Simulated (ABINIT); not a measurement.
Two runs on GeSe (Pnma).

The database entry behind the starting cell differs from later determinations by our own check (about 0.3 % short), so it need not match the best structure at ambient conditions.

It takes space group Pnma (No. 62, orthorhombic). Conventional cell: a = 10.790 Å, b = 3.820 Å, c = 4.380 Å, α = 90.00°, β = 90.00°, γ = 90.00°. Ge has 3 Se at 2.54 to 2.58 Å nearest. Nearest to Se lie 3 Ge at 2.54 to 2.58 Å. Farther neighbours and most contacts between anions are not listed.

```
Ge Se
1.0
    10.79000    0.00000    0.00000
     0.00000    3.82000    0.00000
     0.00000    0.00000    4.38000
Ge Se
4 4
Direct
  0.12100 0.75000 0.89400
  0.62100 0.75000 0.60600
  0.37900 0.25000 0.39400
  0.87900 0.25000 0.10600
  0.85200 0.75000 0.49700
  0.35200 0.75000 0.00300
  0.64800 0.25000 0.99700
  0.14800 0.25000 0.50300
```

The cell and positions come from the Crystallography Open Database and are kept as given unless a step says otherwise.

The first (ABINIT, G0W0 on PBE, norm-conserving files, 1×4×4 mesh, 205 bands, screening to 103.4 eV, Godby-Needs plasmon pole) moved the gap on the mesh from 0.74 eV to 1.06 eV.

**Question.** What gap does the second give (ABINIT, evGW0 on PBE, norm-conserving files, 1×4×4 mesh, 205 bands, screening to 103.4 eV, Godby-Needs plasmon pole, carried to self-consistency)?

1.10 eV, that is +0.04 eV from the first. Updating the levels in G widens the gap a little.

A denser mesh or path gives a starting gap of 0.64 eV: the GW mesh misses a band edge, so its gaps are not the fundamental one.

The 1×4×4 mesh is coarse for this cell, which bears on the long-range parts of exchange and screening.

Measured cost of this study's runs, whether or not they are used above (ABINIT, PBE, GeSe, 8 atoms, cutoff 56 Ha), all on 4 MPI ranks of AMD EPYC 9R45 (Zen 5), shared host:

| run | k-mesh | bands | screening cutoff | frequencies | runs | wall time |
| --- | --- | --- | --- | --- | --- | --- |
| SCF | 2×4×4 | – | – | – | 1 | 10 min |
| states at fixed density | 1×4×4 | 225 | – | – | 1 | 9.5 min |
| screening | 1×4×4 | 205 | 3.8 Ha | plasmon pole | 1 | 11 min |
| G0W0 self-energy | 1×4×4 | 205 | 3.8 Ha | plasmon pole | 1 | 20 s |
| evGW0 self-energy, one cycle | 1×4×4 | 205 | 3.8 Ha | plasmon pole | 3 | 14 to 15 min each |

Each time is that of one step. Some steps read the files of earlier runs, which need not all be listed here.

[Paths, hosts, dates, memory and timing lines, banners, echoed tables and standing remarks are left out of the program output.]

[Logs are printed without paths, hosts, clocks, repeated set-up lines and the standing remarks that a program may print on its own settings, such as how far it seeks lower states.]

[Runs of the session that timed out or met a known fault of the program may be left out.]

[Hosts, paths, dates, database ids (printed as entryN), source tags and the programs' standing remarks are cut or masked in the printed files.]

[G0W0 gaps are taken among the corrected bands and points alone; a level outside them can change the order at an edge.]

[Where the unnamed code stands beside ABINIT at settings called matched, ABINIT's density can come from a denser mesh and the files from another edition; pairs whose starting gaps differed by over 0.03 eV were left out, so agreement reads better than it is.]
